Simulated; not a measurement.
# SiO2 (P3_121): Ni_Si, q = 0, part 2 of 2

Aim: the structure, spin and electronic states of Ni_Si in SiO2 (P3_121) with charge 0. The model is a cell of 72 host atoms with 1 Si taken out and 1 Ni put in.

Plane-wave PAW DFT, r2SCAN; relaxation and single points of a defect supercell.

So far: The structure; Geometry, r2SCAN.

**3. Single point**

Level of this step: plane-wave PAW DFT, r2SCAN; single point of a neutral defect supercell on the structure relaxed with r2SCAN; PAW set soft_1.

Defect states can disperse in a cell of this size, so the energy is taken again at a 2×2×2 shifted mesh, on the relaxed structure. This run also reports how far each state near the gap is spread, and the spin density at the nuclei.

The sampling is now a 2×2×2 shifted mesh.

File q0_M4.point/input.yaml:

```yaml
crystal:
  checkpoint: "../q0_M4.relax.run"
  host: checkpoint
basis:
  ecutwfc: 500
  xc_grid: 2
hamiltonian:
  xc: r2scan
  pseudopotentials: { kind: paw, paw: { folder: soft_1 } }
kpoints:
  mp_grid: { grid: [2, 2, 2], shift: [0.5, 0.5, 0.5] }
magnetization:
  spin_polarized: true
  initial_magnetization: 4
  spin_locking: { lock_magnetization: hard }
scf:
  occupations: { method: fermi_dirac, width: 0.01 }
  max_iter: 80
output:
  forces: true
  eigenvalues: true
  charged_corrections:
    epsilon: [2.49, 2.49, 2.52]
    static_epsilon: [4.64, 4.64, 4.86]
    defect_position: [0.265514, 0.265514, 0.5]
  eigenstates: { localisation: true }
  populations: true
  efg: {}
  band_densities: [{ bands: [v1, v1] }, { bands: [c1, c1] }]
  write_density: true
  write_potential: true
  volumetric_format: npy
checkpoint:
  read: "../q0_M4.relax.run"
  write: "../q0_M4.point.run"
  compress: false
  write_wavefunctions: false
  write_every: 100000
```

Command:

```bash
$ dft run input.yaml --threads 4 --pin off --max-ram 15073MiB --backend cpu --events-out ev --progress --plain --runs-dir out
```

Numbers of over 12 decimals in the logs are rounded to 6 here.

What it wrote:

```text
[...]
crystal.checkpoint: the structure is that of <dir>, a `relax` run, at its step 6: its result, under r2scan at a charge of 0 e; 72 atoms read, 1 with a starting moment; crystal.structure_sha256 for this input is
[...]
Crystal: 72 atoms, lattice volume = 908.797 Å³
Basis set: ecut = 500 eV, 23025 PW (Γ), exchange–correlation on 144×144×160 points (8 copies of the dense FFT grid, shifted against one another)
Bands: 273, of which v1, the nominal top of the filled ones, is band 199 counted from 1 (198 counted from 0)
Symmetry: 1 space group operations
[...]
k-points: 4 of 8 (time reversal used)
[...]
Stability of the state it starts from, as read at its close in the collinear treatment: not read, because the mixer in use, unlike msr1, does not test its closes by its own steps (another_mixer); its run was given moments
Starting moments: Σ|m| = 4 μB on 1 of 72 sites; this step starts from the density that it was given
[...]
SCF iter   6: F=-47919.500378 eV  HF=-47919.500378 eV  |F-HF|=7.08e-8  |Δ(HF+E_count)|=   1.07e-7  Δρ=2.20e-6 (↑2.00e-6 ↓2.20e-6)  dr2=7.87e-8  dr2_τ=1.28e-9  dr2_m=1.95e-9  M=4.000 μB ∫|m|=4.149 μB  ethr=2.51e-11  ⟨swp⟩=12.0  Hψ=14006  notcnv=0
SCF 1 converged in 6 iterations: F = -47919.500378 eV  dr2 = 7.87e-8
[...]
this state was not tested for a lower state beside it, because the mixer in use, unlike msr1, does not test its closes by its own steps (another_mixer; see scf.mixing.algorithm and scf.lower_state_search)
SCF converged after 6 iterations
Magnetization: 4.0000 μB (201.0000 up, 197.0000 down)
Absolute magnetization: 4.1486 μB (∫|ρ↑−ρ↓|, with the PAW one-centre terms)
[...]
Per-site moments (μB) at R_I (Å): [(-2.5478438324041687e-6, 0.665765), (0.00245197, 0.664324), (-9.642458874837503e-6, 0.664256), [... 69 left out ...]
Free energy (F): -47919.500378 eV
[...]
Internal energy: -47919.500378 eV  (E = F + TS)
E sigma→0 (E₀):  -47919.500378 eV
Fermi energy:    2.911076 (↑ 5.709246, ↓ 2.911076) eV
[...]
--- Forces (eV/Å), atoms counted from 1 ---
  atom   1  Si     0.00685719    -0.00022518     0.00067217
  atom   2  Si    -0.00600415    -0.00244059    -0.00789267
  [... 1 atom left out ...]
  atom   4  O     -0.00021007     0.00412637     0.00573032
  [... 4 atoms left out ...]
  atom   9  O      0.00221483     0.00072527     0.00753245
  atom  10  Ni    -0.01202888    -0.02097457     0.00087128
  [... 1 atom left out ...]
  atom  12  Si     0.00892877    -0.00120699     0.00284763
  [... 1 atom left out ...]
  atom  14  O     -0.00112976     0.00173533    -0.00118343
  [... 1 atom left out ...]
  atom  16  O      0.00111705     0.00155363    -0.00861275
  [... 13 atoms left out ...]
  atom  30  Si    -0.00269474     0.00902387     0.00136281
  [... 1 atom left out ...]
  atom  32  O     -0.00225878     0.00136155     0.00211017
  [... 5 atoms left out ...]
  atom  38  Si    -0.00289622    -0.00259057    -0.01005582
  [... 34 atoms left out ...]
  max |Σ_I F_I| component: 4.61e-4 eV/Å
--- PAW observables at the nuclei: V_zz in 10²¹ V/m², potentials from the cell's mean, atoms counted from 1 ---
  [... 2 lines on atoms farther from the defect left out ...]
  atom   2  Si V_zz =    -0.857840   η = 0.3107   by run symmetry: allowed
            electrostatic potential = -1354.298444 V   contact ρ = 12845.640257 e/Å³   contact ρ_s (e/Å³): all electrons +0.060743, valence +0.061033
  [... 2 lines on atoms farther from the defect left out ...]
  atom   4  O  V_zz =    +6.374540   η = 0.4064   by run symmetry: allowed
[...]
atom   9  O  V_zz =    +5.853461   η = 0.9039   by run symmetry: allowed
[...]
atom  10  Ni V_zz =   -13.245408   η = 0.2538   by run symmetry: allowed
[...]
atom  12  Si V_zz =    -0.865836   η = 0.2873   by run symmetry: allowed
[...]
atom  14  O  V_zz =    +5.847914   η = 0.9079   by run symmetry: allowed
[...]
atom  16  O  V_zz =    +6.370391   η = 0.4068   by run symmetry: allowed
[...]
atom  30  Si V_zz =    -0.892918   η = 0.9681   by run symmetry: allowed
[...]
atom  32  O  V_zz =    +8.961351   η = 0.2235   by run symmetry: allowed
[...]
atom  38  Si V_zz =    -0.886665   η = 0.9732   by run symmetry: allowed
[...]
--- Band table (eV; the first three rows and the last of 8) ---
[...]
[... further k-points left out ...]
--- Löwdin populations: 72 sites ---
  site symbol       q [e]    m [muB]
     0     Si      2.1982    -0.0001
     1     Si      2.2216    -0.0045
  [... 1 atom left out ...]
     3      O      6.7570     0.4502
  [... 4 atoms left out ...]
     8      O      6.7323     0.4953
     9     Ni     16.4093     1.9402
  [... 1 atom left out ...]
    11     Si      2.2217    -0.0046
  [... 1 atom left out ...]
    13      O      6.7320     0.4957
  [... 1 atom left out ...]
    15      O      6.7572     0.4500
  [... 13 atoms left out ...]
    29     Si      2.2203    -0.0074
  [... 1 atom left out ...]
    31      O      6.7894     0.0051
  [... 5 atoms left out ...]
    37     Si      2.2203    -0.0074
  [... 34 atoms left out ...]
  spilling = 0.013035 (of n_electrons = 398.000000)
--- Band densities, each state counted as filled ---
  window                                       electrons  max residual (eV)  cut levels
  bands: [v1, v1]                    1.000000 + 1.000000             4.8e-4           0
  bands: [c1, c1]                    1.000000 + 1.000000             3.7e-4           0
```

Wall time 4 min (4 threads of Arm Neoverse V1, shared host); peak memory 6.4 GiB.

Under r2SCAN at a 2×2×2 shifted mesh the largest force component on this structure is 0.02 eV/Å.

States next to the filling edge at the first k-point, on the run's own zero (eigenstates.tsv). The participation number counts the atoms that a state is spread over, of 72; bands count from 0.

```
spin  band  energy (eV)  occupation  participation  largest share on  share
down   191        1.972        1.00           38.0                O7   0.05
down   192        1.989        1.00           42.3               O70   0.04
down   193        2.013        1.00           37.9               O49   0.06
down   194        2.037        1.00           32.2               O14   0.08
down   195        2.302        1.00            7.7               O16   0.22
down   196        2.660        1.00            5.0              Ni10   0.38
down   197        3.162        0.00            4.5              Ni10   0.40
down   198        4.047        0.00            2.9              Ni10   0.55
down   199        4.568        0.00            2.5              Ni10   0.62
down   200        4.733        0.00            2.7              Ni10   0.58
down   201        9.542        0.00           67.5               O61   0.02
  up   195        1.960        1.00           38.9               O18   0.05
  up   196        1.988        1.00           39.2               O68   0.06
  up   197        2.008        1.00           25.9                O9   0.09
  up   198        2.010        1.00           39.6               O63   0.05
  up   199        2.202        1.00            9.7              Ni10   0.18
  up   200        2.336        1.00            7.7              Ni10   0.23
  up   201        9.504        0.00           67.6               O16   0.02
  up   202       10.219        0.00           57.7                O9   0.03
  up   203       10.242        0.00           58.5               O45   0.03
  up   204       10.416        0.00           66.6                O5   0.02
  up   205       10.935        0.00           64.8               O59   0.03
```

Under r2SCAN at the first k-point of a 2×2×2 shifted mesh, the highest filled state is spin down, spread over 5 of 72 atoms, and the lowest empty one, 0.50 eV above it, is spin down, spread over 5 of 72 atoms.

Löwdin populations of the atoms near the centre, and their excess over far atoms of the same element, which can also hold differences between inequivalent host sites (the log counts sites from 0):

```csv
atom,distance from the centre (Å),electrons,excess
Ni10,0.06,16.409,-
O16,1.75,6.757,-0.034
O4,1.75,6.757,-0.034
O14,1.81,6.732,-0.059
O9,1.81,6.732,-0.059
Si12,3.08,2.222,0.023
Si2,3.08,2.222,0.023
Si30,3.14,2.220,0.021
```

The largest moments in the atoms' spheres: Ni10 2.08, O14 0.34, O9 0.34, O4 0.31, O16 0.31, O34 0.02 μB.

Isotropic hyperfine couplings from the contact spin densities (Fermi contact term with core polarisation, no dipolar part), the largest:

```
atom  isotope  distance from the centre (Å)  contact spin density (e/Å³)  A (MHz)
Ni10     61Ni                          0.06                        -3.18     47.2
 O14      17O                          1.81                         1.06    -23.8
  O9      17O                          1.81                         1.06    -23.8
 O16      17O                          1.75                         1.05    -23.5
  O4      17O                          1.75                         1.05    -23.5
 Si2     29Si                          3.08                       0.0607     -2.0
Si12     29Si                          3.08                       0.0603     -2.0
 O44      17O                          4.24                       0.0746     -1.7
 O33      17O                          4.24                       0.0745     -1.7
 O34      17O                          4.27                       0.0271     -0.6
```

Spin density in the ac plane at fractional y = 0.266, through the centre, with atoms of Si and O and Ni within 0.45 Å of it.

Ten even steps from '_' (0.0 e/Å³) to '@' (5.2 e/Å³), each cell a mean:
```
________________________________________________________
________________________________________________________
________________________________________________________
________________________________________________________
________________________________________________________
________________________________________________________
________________________________________________________
________________________________________________________
________________________________________________________
________________________________________________________
________________..______________________________________
____________--@@##______________________________________
____________..++--______________________________________
________________________________________________________
________________________________________________________
________________________________________________________
________________________________________________________
________________________________________________________
________________________________________________________
________________________________________________________
________________________________________________________
________________________________________________________
________________________________________________________
________________________________________________________
```
Columns run along a (9.8 Å), rows up along c (10.8 Å). Atoms in or near the plane, at fractional coordinates: Si at (0.27, 0.00), Si at (0.00, 0.33), O at (0.46, 0.45), Ni at (0.27, 0.50), Si at (0.00, 0.83), O at (0.43, 0.94), Si at (0.77, 0.00), Si at (0.51, 0.33), O at (0.94, 0.44), Si at (0.77, 0.50), Si at (0.50, 0.83), O at (0.93, 0.94).

Electrostatic potential energy in the ac plane at fractional y = 0.266, through the centre, with atoms of Si and O and Ni within 0.45 Å of it. With pseudopotentials it is smooth inside the atoms' cores, unlike the true potential.

Values in eV, 13 rows by 16 columns, each cell a mean:
```
  4   6  -4 -19 -22 -17 -29 -18   4   6  -2 -18 -22 -17 -29 -18
-23 -13 -17  -6   5   5  -8 -21 -24 -12 -15  -5   5   5  -8 -22
-25 -14   5   9  10   9   3 -18 -25 -13   5   9  10   9   3 -19
  1   5   9  10  10  10   8   5   0   5   9  10  10   9   8   5
 10  10   9   9   8   9  10  10  10   9   9   8   8   8   9  10
 10   9   6  -6 -11  -5   7  10  10   9   6  -6 -16  -7   6  10
  8   8   3 -16   0 -15 -11 -15   6   8   3 -22 -18 -24 -15  -8
 -8   1  -3  -7  -7   0 -11 -24 -12  -2  -8 -13 -10  -4 -21 -24
-27 -18  -5   2   9   9   4 -20 -26 -23  -4   1   8   8   3 -23
-16  -3   7  10  10   9   7  -3 -14  -5   6   9  10   9   6  -6
  7   8   9   9  10  10   9   9   7   8   9   9   9   9   9   8
 10   9   8   4   0   4   8  10  10   9   8   4   1   5   8  10
 10   9   2 -21 -21 -17   3   8  10   8   2 -21 -21 -17   3   8
```
Columns run along a (9.8 Å; values clipped at the 3rd and 97th percentile), rows up along c (10.8 Å). Atoms in or near the plane, at fractional coordinates: Si at (0.27, 0.00), Si at (0.00, 0.33), O at (0.46, 0.45), Ni at (0.27, 0.50), Si at (0.00, 0.83), O at (0.43, 0.94), Si at (0.77, 0.00), Si at (0.51, 0.33), O at (0.94, 0.44), Si at (0.77, 0.50), Si at (0.50, 0.83), O at (0.93, 0.94).

Valence density in the ac plane at fractional y = 0.266, through the centre, with atoms of Si and O and Ni within 0.45 Å of it. It is the smooth field of the valence electrons, not physical close to the nuclei.

Ten steps, logarithmic in the rise over the least value, from '0' (0 e/Å³) to '9' (35 e/Å³), each cell a mean:
```
1001121112455310011210124553
1112332112455411123321124554
1123442101234311234421012443
0012321000011101123210000111
1111100000000111111000000001
2210000000000122100000000001
2210000000000122100000000001
1100000000000011100000000000
0000000000000000000000000000
0000001110000000000011100000
0000014652100000000011110000
0000027995223210000100012221
1000126884345521001111123554
2111222332245531113321124564
1112332100123321124431012333
0112332100001110123321000111
1111110000000111111100000001
2210000000000122100000000001
2210000000000122100000000001
1100000000000011000000000001
0000000000000000000000000000
0000001110000000000011100000
0000001111000000000011110000
0000010001222100000100012221
```
Columns run along a (9.8 Å), rows up along c (10.8 Å). Atoms in or near the plane, at fractional coordinates: Si at (0.27, 0.00), Si at (0.00, 0.33), O at (0.46, 0.45), Ni at (0.27, 0.50), Si at (0.00, 0.83), O at (0.43, 0.94), Si at (0.77, 0.00), Si at (0.51, 0.33), O at (0.94, 0.44), Si at (0.77, 0.50), Si at (0.50, 0.83), O at (0.93, 0.94).

From the caveats of place-levels on the r2SCAN run of this state at a 2×2×2 shifted mesh, each cut to its opening words:

- charge 0 (4 μB): its displacements don't fall off away from the defect: farther atoms stand 0.028 Å off the host's places
- charge 0 (4 μB): flagged: stability check not made

**4. Outcome**

```json
{"charge": "0", "total moment": "4.00 μB, locked in the input", "energy gained in the first finished relaxation of this state as set up": "4.59 eV, from the randomly displaced start", "largest displacement from the ideal sites": "0.28 Å", "neighbours of Ni10": "O 1.78, O 1.78, O 1.78, O 1.78, Si 3.11, Si 3.11, Si 3.12, Si 3.12 Å", "move of Ni10 off its site": "0.07 Å", "highest filled state at the first k-point": "spin down, spread over 5 of 72 atoms", "lowest empty state at the first k-point": "0.50 eV above it, spin down, spread over 5 of 72 atoms", "largest moment in an atom's sphere": "2.08 μB on Ni10", "largest contact hyperfine coupling": "47 MHz (61Ni, Ni10)"}
```

**Reading.** At charge 0 the cell relaxes by 4.59 eV from its start (a figure that depends in part on that start) in its first finished relaxation; after the last one (r2SCAN) atoms stand up to 0.28 Å from the ideal sites; at the first k-point the highest filled state is spread over 5 of 72 atoms and the lowest empty one lies 0.50 eV above it. place-levels (r2SCAN) holds charge 0 at 4 μB (lowest), 2 μB (0.15 eV over the lowest) and 0 μB (0.80 eV over the lowest), and puts (+1/0) at 0.13 eV and (0/−1) at 1.67 eV above the valence top, with a gap of 6.60 eV. The energy fell by 4.592 eV from the randomly displaced start; against the sites as typed, O9 ends farthest off, by 0.28 Å, once the mean shift is taken out. Limits: r2SCAN makes the gap too small and tends to spread out bound carriers.

[Logs are printed without paths, hosts, clocks, repeated set-up lines and the standing remarks that a program may print on its own settings, such as how far it seeks lower states.]

[Hosts, paths, dates, database ids (printed as entryN), source tags and the programs' standing remarks are cut or masked in the printed files.]

[A defect's name tells the site on which it was built; relaxed atoms can leave that site.]

[For some hosts the program warned that the k-mesh of the response run may be too coarse for force constants and the static dielectric constant; such warnings are not shown here.]
